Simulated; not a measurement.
```xyz
24
Lattice="5.106 0.000 -0.001 0.000 7.033 0.000 -2.614 0.000 6.193" Properties=species:S:1:pos:R:3 pbc="T T T" subject="Li3BN2 (P2_1/c): relaxation for a chemical potential" method="plane-wave PAW DFT, r2SCAN; relaxation of a reference phase for chemical potentials; PAW set soft_1" program="unnamed code" settings="cutoff 500 eV, 6×4×5 k-mesh, smearing width 0.01 eV, PAW set soft 1" cost="1 run, 92 s in all on 4 threads of Arm Neoverse V2, shared host (the runs of this entry)" formation_energy_from_li_bcc_b_alpha_rhombohedral_b12_and_n_n2_molecule="-0.961 eV/atom" volume_per_atom_start_and_end="9.20 and 9.27 Å³" cell_vectors_at_the_end_lengths="5.106, 7.033, 6.722 Å"
Li    2.521    3.634    3.103
Li   -1.336    0.118    6.185
Li   -0.029    3.399    3.089
Li    3.828    6.916    0.007
Li    2.191    6.948    3.867
Li   -1.006    3.431    5.421
Li    0.301    0.086    2.325
Li    3.498    3.602    0.771
Li   -0.481    5.572    4.250
Li    1.666    2.055    5.038
Li    2.973    1.461    1.942
Li    0.826    4.978    1.153
B     1.855    4.785    5.101
B    -0.670    1.269    4.187
B     0.637    2.248    1.091
B     3.162    5.765    2.005
N     0.843    3.952    4.839
N     0.342    0.435    4.450
N     1.649    3.082    1.353
N     2.150    6.598    1.742
N    -2.231    5.603    5.363
N     3.416    2.086    3.926
N     4.723    1.431    0.829
N    -0.924    4.948    2.266
```

[Logs are printed without paths, hosts, clocks, repeated set-up lines and the standing remarks that a program may print on its own settings, such as how far it seeks lower states.]

[Hosts, paths, dates, database ids (printed as entryN), source tags and the programs' standing remarks are cut or masked in the printed files.]
